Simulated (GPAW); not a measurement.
An input for GPAW 26.7.0 (AlAs (P6_3mc)):

```python
import json
import numpy as np
from gpaw.mpi import world
from gpaw import GPAW

calc = GPAW('gs.gpw').fixed_density(kpts={'size': (6, 6, 4), 'gamma': True},
    nbands=116,
    convergence={'bands': 100},
    txt='nscf.txt')
calc.write('full.gpw', mode='all')
res = {}
kpts = calc.get_ibz_k_points()
res['kpts'] = kpts
res['eigenvalues'] = [calc.get_eigenvalues(kpt=k) for k in range(len(kpts))]
res['n_electrons'] = calc.get_number_of_electrons()

if world.rank == 0:
    with open('result.json', 'w') as f:
        json.dump(res, f, default=lambda x: x.tolist())
```

```sh
mpirun -n 4 gpaw python run.py
```

The stored states that it reads are on a 6×6×4 mesh. The structure is hexagonal, space group P6_3mc (No. 186). The conventional cell has a = 4.002 Å, b = 4.002 Å, c = 6.578 Å, α = 90.00°, β = 90.00°, γ = 120.00°. Nearest to Al lie 4 As at 2.45 to 2.46 Å. As has 4 Al at 2.45 to 2.46 Å nearest. Farther neighbours are not listed.

**Question.** Estimate wall time and host memory on 4 MPI ranks of Intel Xeon Platinum 8375C at 2.90GHz (Ice Lake), shared host.

It took 31 s; on shared hardware allow 15 s to 61 s. Peak host memory was 0.82 GiB.

[Paths, hosts, dates, memory and timing lines, banners, echoed tables and standing remarks are left out of the program output.]

[Logs are printed without paths, hosts, clocks, repeated set-up lines and the standing remarks that a program may print on its own settings, such as how far it seeks lower states.]

[Runs of the session that timed out or met a known fault of the program may be left out.]

[Hosts, paths, dates, database ids (printed as entryN), source tags and the programs' standing remarks are cut or masked in the printed files.]
